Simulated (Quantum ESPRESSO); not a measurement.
# BP (F-43m): potentials for phonons

Wanted: the same phonon run on BP (F-43m) at several levels.

Main program and level: Quantum ESPRESSO 7.5; DFT LDA, scalar-relativistic, plane waves, PseudoDojo norm-conserving pseudopotentials.

**What experiment says.**

For BP, zinc blende (metal-flux-grown single crystal, 100 K), “Thermal expansion coefficients of high thermal conducting BAs and BP materials” (2019, arxiv:1906.04101) gives, by single-crystal XRD (Mo K-alpha): lattice constant a (cubic a at 100 K) 4.5383 ± 0.0008 Å.

For BP, zinc blende (synthetic BP; powder or crystal not specified, 300 K), “Boron phosphide under pressure: in situ study by Raman scattering and X-ray diffraction” (2015, arxiv:1505.05714) gives, by Raman scattering, 514.5 nm, backscattering: Raman mode (TO at Gamma (T2), ambient spectrum) 794 cm⁻¹ [very weak band; the pressure fit in the same paper quotes about 797 cm-1].

Most raw output is cut from this account.

## (1) Set-up

The structure is cubic, space group F-43m (No. 216). The conventional cell has a = 4.538 Å, b = 4.538 Å, c = 4.538 Å, α = 90.00°, β = 90.00°, γ = 90.00°. Nearest to B lie 4 P at 1.97 Å. Nearest to P lie 4 B at 1.97 Å. Farther neighbours are not listed.

Coordinates:

```cif
data_structure
_symmetry_space_group_name_H-M 'P 1'
_symmetry_Int_Tables_number 1
_cell_length_a 3.2089
_cell_length_b 3.2089
_cell_length_c 3.2089
_cell_angle_alpha 60.000
_cell_angle_beta 60.000
_cell_angle_gamma 60.000
_cell_volume 23.36
loop_
_atom_site_label
_atom_site_type_symbol
_atom_site_fract_x
_atom_site_fract_y
_atom_site_fract_z
_atom_site_occupancy
B1 B 0.00000 0.00000 0.00000 1
P2 P 0.25000 0.25000 0.25000 1
```

## (2) A first look

Before anything dear is run, a loose run with smearing shows whether this is a metal and how far the cell is from rest.

File probe.in:

```
 &control
    calculation='scf',
    prefix='x',
    outdir='./tmp',
    pseudo_dir='./pseudo',
    tprnfor=.true.,
    tstress=.true.,
    verbosity='high',
 /
 &system
    ibrav=0,
    nat=2,
    ntyp=2,
    ecutwfc=76.0,
    occupations='smearing',
    smearing='gaussian',
    degauss=0.01,
 /
 &electrons
    conv_thr=1.0d-07,
    mixing_beta=0.7,
    electron_maxstep=100,
 /
ATOMIC_SPECIES
 B      10.8100  B.upf
 P      30.9738  P.upf
CELL_PARAMETERS angstrom
     0.000000000    2.269000000    2.269000000
     2.269000000    0.000000000    2.269000000
     2.269000000    2.269000000    0.000000000
ATOMIC_POSITIONS crystal
 B      0.000000000   0.000000000   0.000000000
 P      0.250000000   0.250000000   0.250000000
K_POINTS automatic
 6 6 6 0 0 0
```

The run is started by

```
$ OMP_NUM_THREADS=1 mpirun -n 4 pw.x -nk 4 -in probe.in > probe.out
```

Run time: 1.7 s. Hardware: 4 MPI ranks of Arm Neoverse V1, shared host.

Read from the output:

- volume per atom: 11.68 Å³
- pressure: -5.467 GPa
- gap on the k-mesh: 1.315 eV

A gap of 1.3 eV opens on this mesh, so the crystal is taken as an insulator; the start stands at -5.5 GPa.

## (3) Relaxing the cell and atoms

The relaxation runs at a cutoff a fifth above that of the response, since stress converges more slowly with the basis than frequencies do. Forces and stress are brought to rest with tight thresholds.

File relax.in:

```
 &control
    calculation='vc-relax',
    prefix='x',
    outdir='./tmp',
    pseudo_dir='./pseudo',
    tprnfor=.true.,
    tstress=.true.,
    forc_conv_thr=2.0d-05,
    etot_conv_thr=1.0d-07,
    nstep=40,
 /
 &system
    ibrav=0,
    nat=2,
    ntyp=2,
    ecutwfc=91,
    occupations='fixed',
    nbnd=6,
 /
 &electrons
    conv_thr=1.0d-11,
    mixing_beta=0.7,
    electron_maxstep=100,
 /
 &ions
 /
 &cell
    press_conv_thr=0.2,
 /
ATOMIC_SPECIES
 B      10.8100  B.upf
 P      30.9738  P.upf
CELL_PARAMETERS angstrom
     0.000000000    2.269000000    2.269000000
     2.269000000    0.000000000    2.269000000
     2.269000000    2.269000000    0.000000000
ATOMIC_POSITIONS crystal
 B      0.000000000   0.000000000   0.000000000
 P      0.250000000   0.250000000   0.250000000
K_POINTS automatic
 8 8 8 0 0 0
```

The run is started by

```
$ OMP_NUM_THREADS=1 mpirun -n 4 pw.x -nk 4 -in relax.in > relax.out
```

Run time: 12 s. Hardware: 4 MPI ranks.

Relaxation path:

| step | energy less that of the first step (eV) | largest force (eV/Å) | pressure (GPa) | volume (Å³) |
| --- | --- | --- | --- | --- |
| 1 | 0.0000 | 0.0000 | -5.54 | 23.36 |
| 2 | -0.0134 | 0.0000 | -0.93 | 22.71 |
| 3 | -0.0138 | 0.0000 | 0.04 | 22.58 |
| 4 | -0.0138 | 0.0000 | 0.00 | 22.59 |
| 5 | -0.0137 | 0.0000 | 0.00 | 22.59 |

| conventional cell, symmetrised | before | after | change |
| --- | --- | --- | --- |
| a (Å) | 4.538 | 4.487 | -1.1 % |
| b (Å) | 4.538 | 4.487 | -1.1 % |
| c (Å) | 4.538 | 4.487 | -1.1 % |
| volume (Å³/atom) | 11.68 | 11.29 | -3.3 % |

The relaxed structure:

```cif
data_structure
_symmetry_space_group_name_H-M 'P 1'
_symmetry_Int_Tables_number 1
_cell_length_a 3.1730
_cell_length_b 3.1730
_cell_length_c 3.1730
_cell_angle_alpha 60.000
_cell_angle_beta 60.000
_cell_angle_gamma 60.000
_cell_volume 22.59
loop_
_atom_site_label
_atom_site_type_symbol
_atom_site_fract_x
_atom_site_fract_y
_atom_site_fract_z
_atom_site_occupancy
B1 B 0.00000 0.00000 0.00000 1
P2 P 0.25000 0.25000 0.25000 1
```

The last row of the table of steps is pw.x's closing run on a basis chosen anew for the final cell, so its energy can jump.

Read from the output:

```yaml
volume_per_atom: 11.29 Å³
pressure: -0.001 GPa
gap_on_the_k_mesh: 1.196 eV
```

The volume changes by -3.3 % from the cell with which this run began.

## (4) Ground state

Perturbation theory inherits every error of the wavefunctions, so the threshold is set near the limit of the arithmetic. With a gap, occupations are fixed, which also allows the response to an electric field.

File scf.in:

```
 &control
    calculation='scf',
    prefix='x',
    outdir='./tmp',
    pseudo_dir='./pseudo',
    tprnfor=.true.,
    tstress=.true.,
 /
 &system
    ibrav=0,
    nat=2,
    ntyp=2,
    ecutwfc=76.0,
    occupations='fixed',
    nbnd=6,
 /
 &electrons
    conv_thr=1.0d-12,
    mixing_beta=0.7,
    electron_maxstep=100,
 /
ATOMIC_SPECIES
 B      10.8100  B.upf
 P      30.9738  P.upf
CELL_PARAMETERS angstrom
     0.000000000    2.243617474    2.243617474
     2.243617474    0.000000000    2.243617474
     2.243617474    2.243617474    0.000000000
ATOMIC_POSITIONS crystal
 B      0.000000000   0.000000000   0.000000000
 P      0.250000000   0.250000000   0.250000000
K_POINTS automatic
 8 8 8 0 0 0
```

The run is started by

```
$ OMP_NUM_THREADS=1 mpirun -n 4 pw.x -nk 4 -in scf.in > scf.out
```

Elapsed: 2.9 s, on 4 MPI ranks.

Read from the output:

- pressure: -0.04400 GPa

The cell stands at -0.044 GPa, close enough for phonons.

## (5) Zone-centre response

At q = 0 one unit cell holds all displacements; symmetry groups them into irreducible representations that are solved one by one. The response to a field gives ε∞ and the Born charges, which polar modes need.

File ph.in:

```
phonons
 &inputph
    prefix='x',
    outdir='./tmp',
    fildyn='g.dyn',
    tr2_ph=1.0d-18,
    epsil=.true.,
 /
0.000000000000 0.000000000000 0.000000000000
```

The run is started by

```
$ OMP_NUM_THREADS=1 mpirun -n 4 ph.x -nk 4 -in ph.in > ph.out
```

It took 30 s on 4 MPI ranks; 2 min of CPU time.

Numbers from this step:

* miss of the charge sum rule: 0.07311 e
* largest acoustic frequency at the zone centre before the sum rule: -0.45 cm⁻¹
* highest optical zone-centre mode (no LO-TO term): 821.4 cm⁻¹
* lowest optical zone-centre mode: 821.4 cm⁻¹
* mean high-frequency dielectric constant: 9.461
* largest Born charge in size (third of the trace): 0.6768 e

Born charge (rows field, columns displacement), before the sum rule (e), principal values of the symmetric part by kind of site:

| atom | atoms with these values | low | middle | high | mean |
| --- | --- | --- | --- | --- | --- |
| B1 | 1 | -0.6768 | -0.6768 | -0.6768 | -0.6768 |
| P2 | 1 | 0.6037 | 0.6037 | 0.6037 | 0.6037 |

In full for B1:

```
-0.6768  0.0000  0.0000
 0.0000 -0.6768  0.0000
 0.0000  0.0000 -0.6768
```

High-frequency dielectric tensor:

```
9.46 0.00 0.00
0.00 9.46 0.00
0.00 0.00 9.46
```

The acoustic modes at Γ come out as far as 0.5 cm⁻¹ from zero, where they should vanish, a small numerical error; the Born charges miss their sum rule by 0.073 e, too much: mesh or cutoff is short for the field response.

## (6) Zone-centre analysis

A rigid shift of the crystal must cost nothing, but grids and finite bases break this; the acoustic sum rule is imposed before the matrix is diagonalised again. With Born charges the intensities follow, and the static dielectric tensor.

File dynmat.in:

```
 &input
    fildyn='g.dyn',
    asr='simple',
    fileig='dynmat.eig',
    lperm=.true.,
 /
```

The run is started by

```
$ dynmat.x -in dynmat.in > dynmat.out
```

It took 0.45 s on 1 thread.

Numbers from this step:

```yaml
mean_static_dielectric_constant: 9.626
```

Unit eigenvectors of the mass-weighted matrix after the sum rule; no LO-TO term. The modes at Γ (shares of kinetic energy by element, %):

| mode | frequency (cm⁻¹) | symmetry | B % | P % |
| --- | --- | --- | --- | --- |
| 1 | 0.0 | acoustic | 26 | 74 |
| 2 | 0.0 | acoustic | 26 | 74 |
| 3 | 0.0 | acoustic | 26 | 74 |
| 4 | 821.4 | T2 | 74 | 26 |
| 5 | 821.4 | T2 | 74 | 26 |
| 6 | 821.4 | T2 | 74 | 26 |

Displacements in mode 5 (821.4 cm⁻¹), the largest set to 1:
```
B1   0.00  0.00  1.00
P2   0.00  0.00 -0.35
```

Degenerate modes summed, no LO-TO term. Lines of the infrared spectrum (strongest = 100):

| position (cm⁻¹) | lines merged | label | IR intensity, relative |
| --- | --- | --- | --- |
| 821 | 3 | T2 | 100 |

Static dielectric tensor (ions relaxed, fixed cell):

```
9.63 0.00 0.00
0.00 9.63 0.00
0.00 0.00 9.63
```

The rule moves no optical mode by more than 0.1 cm⁻¹.

## (7) The LO-TO splitting (1 0 0)

A longitudinal polar mode sets up a macroscopic field that stiffens it; the term hangs on the direction from which q goes to zero.

File dynmat.in:

```
 &input
    fildyn='g.dyn',
    asr='simple',
    fileig='dynmat.eig',
    q(1)=1.0,
    q(2)=0.0,
    q(3)=0.0,
 /
```

The run is started by

```
$ dynmat.x -in dynmat.in > dynmat.out
```

Wall time 0.45 s (1 thread).

Numbers from this step:

| Item | Value |
| --- | --- |
| highest mode moved by the LO-TO term | 828.6 cm⁻¹ |

Zone-centre frequencies as printed; negative means imaginary. Modes:

| mode | frequency (cm⁻¹) |
| --- | --- |
| 1 | 0 |
| 2 | 0 |
| 3 | 0 |
| 4 | 821.4 |
| 5 | 821.4 |
| 6 | 828.6 |

The field moves one mode, from 821 to 829 cm⁻¹; the others stay.

## (8) Relaxation, LDA, GBRV ultrasoft

Each level has its own equilibrium cell, and frequencies belong to that cell.

The potential files change with the level, under the same file names as before.

This step: DFT LDA, scalar-relativistic, plane waves, GBRV ultrasoft pseudopotentials (Quantum ESPRESSO 7.5).

Changes to relax.in since step 3:

```diff
@@ -15,3 +15,4 @@
     ntyp=2,
-    ecutwfc=91,
+    ecutwfc=48,
+    ecutrho=288.0,
     occupations='fixed',
@@ -33,5 +34,5 @@
 CELL_PARAMETERS angstrom
-     0.000000000    2.269000000    2.269000000
-     2.269000000    0.000000000    2.269000000
-     2.269000000    2.269000000    0.000000000
+     0.000000000    2.243617474    2.243617474
+     2.243617474    0.000000000    2.243617474
+     2.243617474    2.243617474    0.000000000
 ATOMIC_POSITIONS crystal
@@ -40,2 +41,2 @@
 K_POINTS automatic
- 8 8 8 0 0 0
+ 10 10 10 0 0 0
```

The run is started by

```
$ OMP_NUM_THREADS=1 mpirun -n 4 pw.x -nk 4 -in relax.in > relax.out
```

Wall time 9.7 s (4 MPI ranks); 38 s of CPU time.

Relaxation path:

| step | energy less that of the first step (eV) | largest force (eV/Å) | pressure (GPa) | volume (Å³) |
| --- | --- | --- | --- | --- |
| 1 | 0.0000 | 0.0000 | 0.70 | 22.59 |
| 2 | -0.0002 | 0.0000 | 0.07 | 22.67 |
| 3 | -0.0002 | 0.0000 | 0.00 | 22.68 |
| 4 | -0.0002 | 0.0000 | 0.00 | 22.68 |
| 5 | -0.0002 | 0.0000 | 0.00 | 22.68 |

| conventional cell, symmetrised | before | after | change |
| --- | --- | --- | --- |
| a (Å) | 4.487 | 4.493 | +0.1 % |
| b (Å) | 4.487 | 4.493 | +0.1 % |
| c (Å) | 4.487 | 4.493 | +0.1 % |
| volume (Å³/atom) | 11.29 | 11.34 | +0.4 % |

The relaxed structure:

```cif
data_structure
_symmetry_space_group_name_H-M 'P 1'
_symmetry_Int_Tables_number 1
_cell_length_a 3.1771
_cell_length_b 3.1771
_cell_length_c 3.1771
_cell_angle_alpha 60.000
_cell_angle_beta 60.000
_cell_angle_gamma 60.000
_cell_volume 22.68
loop_
_atom_site_label
_atom_site_type_symbol
_atom_site_fract_x
_atom_site_fract_y
_atom_site_fract_z
_atom_site_occupancy
B1 B 0.00000 0.00000 0.00000 1
P2 P 0.25000 0.25000 0.25000 1
```

Numbers from this step:

* volume per atom: 11.34 Å³
* pressure: -0.001 GPa
* gap on the k-mesh: 1.151 eV

The volume changes by +0.4 % from the cell with which this run began.

## (9) Ground state, LDA, GBRV ultrasoft

Changes to scf.in since step 4:

```diff
@@ -12,3 +12,4 @@
     ntyp=2,
-    ecutwfc=76.0,
+    ecutwfc=40.0,
+    ecutrho=240.0,
     occupations='fixed',
@@ -25,5 +26,5 @@
 CELL_PARAMETERS angstrom
-     0.000000000    2.243617474    2.243617474
-     2.243617474    0.000000000    2.243617474
-     2.243617474    2.243617474    0.000000000
+     0.000000000    2.246576326    2.246576326
+     2.246576326    0.000000000    2.246576326
+     2.246576326    2.246576326    0.000000000
 ATOMIC_POSITIONS crystal
```

The run is started by

```
$ OMP_NUM_THREADS=1 mpirun -n 4 pw.x -nk 4 -in scf.in > scf.out
```

It took 2.1 s on 4 MPI ranks; 8 s of CPU time.

This step gave:

```
pressure          : 0.019 GPa
gap on the k-mesh : 1.183 eV
```

## (10) Zone-centre response, LDA, GBRV ultrasoft

It starts from a fresh copy of the ground state of step 9.

ph.in is that of step 5.

The run is started by

```
$ OMP_NUM_THREADS=1 mpirun -n 4 ph.x -nk 4 -in ph.in > ph.out
```

Wall time 14 s (4 MPI ranks); 55 s of CPU time.

Numbers from this step:

```
miss of the charge sum rule                                       : 0.07221 e
largest acoustic frequency at the zone centre before the sum rule : -5.21 cm⁻¹
highest optical zone-centre mode (no LO-TO term)                  : 820.8 cm⁻¹
lowest optical zone-centre mode                                   : 820.8 cm⁻¹
mean high-frequency dielectric constant                           : 9.520
largest Born charge in size (third of the trace)                  : 0.6599 e
```

Born charge (rows field, columns displacement), before the sum rule (e), principal values of the symmetric part by kind of site:

| atom | atoms with these values | low | middle | high | mean |
| --- | --- | --- | --- | --- | --- |
| B1 | 1 | -0.6599 | -0.6599 | -0.6599 | -0.6599 |
| P2 | 1 | 0.5877 | 0.5877 | 0.5877 | 0.5877 |

In full for B1:

```
-0.6599  0.0000  0.0000
 0.0000 -0.6599  0.0000
 0.0000  0.0000 -0.6599
```

The acoustic modes at Γ come out as far as 5.2 cm⁻¹ from zero, where they should vanish, a small numerical error; the Born charges miss their sum rule by 0.072 e, too much: mesh or cutoff is short for the field response.

## (11) Zone-centre analysis, LDA, GBRV ultrasoft

File dynmat.in:

```
 &input
    fildyn='g.dyn',
    asr='simple',
    fileig='dynmat.eig',
    lperm=.true.,
 /
```

The run is started by

```
$ dynmat.x -in dynmat.in > dynmat.out
```

It took 0.45 s on 1 thread.

Numbers from this step:

- mean static dielectric constant: 9.676

Unit eigenvectors of the mass-weighted matrix after the sum rule; no LO-TO term. The modes at Γ (shares of kinetic energy by element, %):

| mode | frequency (cm⁻¹) | symmetry | B % | P % |
| --- | --- | --- | --- | --- |
| 1 | 0.0 | acoustic | 26 | 74 |
| 2 | 0.0 | acoustic | 26 | 74 |
| 3 | 0.0 | acoustic | 26 | 74 |
| 4 | 820.8 | T2 | 74 | 26 |
| 5 | 820.8 | T2 | 74 | 26 |
| 6 | 820.8 | T2 | 74 | 26 |

With LDA and GBRV ultrasoft the highest optical mode lies at 821 cm⁻¹, -0.1 % from the first level, in a cell 0.4 % larger.

## (12) Modes along a direction of q (0 0 1)

File dynmat.in:

```
 &input
    fildyn='g.dyn',
    asr='simple',
    fileig='dynmat.eig',
    q(1)=0.0,
    q(2)=0.0,
    q(3)=1.0,
 /
```

The run is started by

```
$ dynmat.x -in dynmat.in > dynmat.out
```

Wall time 0.45 s (1 thread).

This step gave:

```
highest mode moved by the LO-TO term : 827.5 cm⁻¹
```

Zone-centre frequencies as printed; negative means imaginary. Modes:

| mode | frequency (cm⁻¹) |
| --- | --- |
| 1 | 0 |
| 2 | 0 |
| 3 | 0 |
| 4 | 820.8 |
| 5 | 820.8 |
| 6 | 827.5 |

The field moves one mode, from 821 to 828 cm⁻¹; the others stay.

## (13) The ladder

Simple sum rule. Levels:

| functional | potentials | ecutwfc (Ry) | k mesh | volume (Å³/atom) | pressure (GPa) | gap (eV) | optical mode 1 (cm⁻¹) | optical mode 2 (cm⁻¹) | optical mode 3 (cm⁻¹) | mean ε∞ | CPU time (s) |
| --- | --- | --- | --- | --- | --- | --- | --- | --- | --- | --- | --- |
| LDA | PseudoDojo norm-conserving | 76 | 8x8x8 | 11.29 | -0.04 | 1.196 | 821.4 | 821.4 | 821.4 | 9.461 | 132 |
| LDA | GBRV ultrasoft | 40 | 8x8x8 | 11.34 | 0.02 | 1.183 | 820.8 | 820.8 | 820.8 | 9.52 | 63.3 |

## (14) Outcome

```json
{"space group after relaxation": "F-43m", "volume per atom": "11.3 Å³", "gap on the k-mesh": "1.20 eV", "highest optical zone-centre mode (no LO-TO term)": "821.4 cm⁻¹", "highest mode moved by the LO-TO term (probably not converged in the k mesh)": "828.6 cm⁻¹", "mean high-frequency dielectric constant (probably not converged in the k mesh)": "9.46", "largest Born charge in size (third of the trace) (probably not converged in the k mesh)": "0.677 e", "mean static dielectric constant (probably not converged in the k mesh)": "9.63", "imaginary optical modes at the zone centre, first level (no q mesh in this session)": "none", "highest listed optical mode, LDA with PseudoDojo NC": "821.4 cm⁻¹", "highest listed optical mode, LDA with GBRV ultrasoft": "820.8 cm⁻¹"}
```

**Reading.** Counted from their means, the levels span 0.4 % in volume and 0.1 % in the highest listed mode, with one functional throughout. Left out of this account: PBE with PseudoDojo NC, since it is gradient-corrected and no frozen-mode check or second program bears its response out. What is said of the levels holds for those shown. At the LDA level the optical modes of BP (F-43m) at the zone centre (no LO-TO term) lie at 821 cm⁻¹. Along the directions run, the highest mode that the macroscopic field moves lies at 829 cm⁻¹. Lattice motion raises the mean dielectric constant from 9.461 to 9.626. The Born charges miss their sum rule by 0.073 e, a sign that the k mesh or the cutoff is short for the field response. ε∞, the Born charges and what follows from them are probably not converged in the k mesh. The Lyddane-Sachs-Teller relation holds: (ωLO/ωTO)² is 1.02 and ε₀/ε∞ is 1.02. These are harmonic frequencies at zero temperature: anharmonic shifts and linewidths and thermal expansion are left out. The LDA runs differ in the fit of the correlation energy, Perdew-Zunger in some and Perdew-Wang in others.

Calculation against experiment:

```
                                      quantity  measured  LDA PseudoDojo norm-conserving, Quantum ESPRESSO  LDA GBRV ultrasoft, Quantum ESPRESSO
                        lattice constant a (Å)    4.5383                                    4.487 (-1.1 %)                        4.493 (-1.0 %)
Raman mode, TO at Gamma (T2), ambient … (cm⁻¹)       794                                      821 (+3.5 %)                          821 (+3.4 %)
```

Measured values from arxiv:1906.04101 (2019) and arxiv:1505.05714 (2015).

Verdict: The lattice constant a is off by -1.1 % at LDA PseudoDojo norm-conserving, Quantum ESPRESSO: fair agreement. The Raman mode is off by +3.5 % at LDA PseudoDojo norm-conserving, Quantum ESPRESSO: fair agreement. The grades are ours: good and fair within 0.7 and 1.5 % for the lattice constant a and 3 and 7 % for the Raman mode. Zero-point motion and thermal expansion (measured at up to 300 K) are not in the computed lattice constants and Raman mode. Limits of convergence are named above.

[Host names and launcher messages were left out of these logs when they were recorded.]

[Logs are printed without paths, hosts, clocks, repeated set-up lines and the standing remarks that a program may print on its own settings, such as how far it seeks lower states.]

[Hosts, paths, dates, database ids (printed as entryN), source tags and the programs' standing remarks are cut or masked in the printed files.]
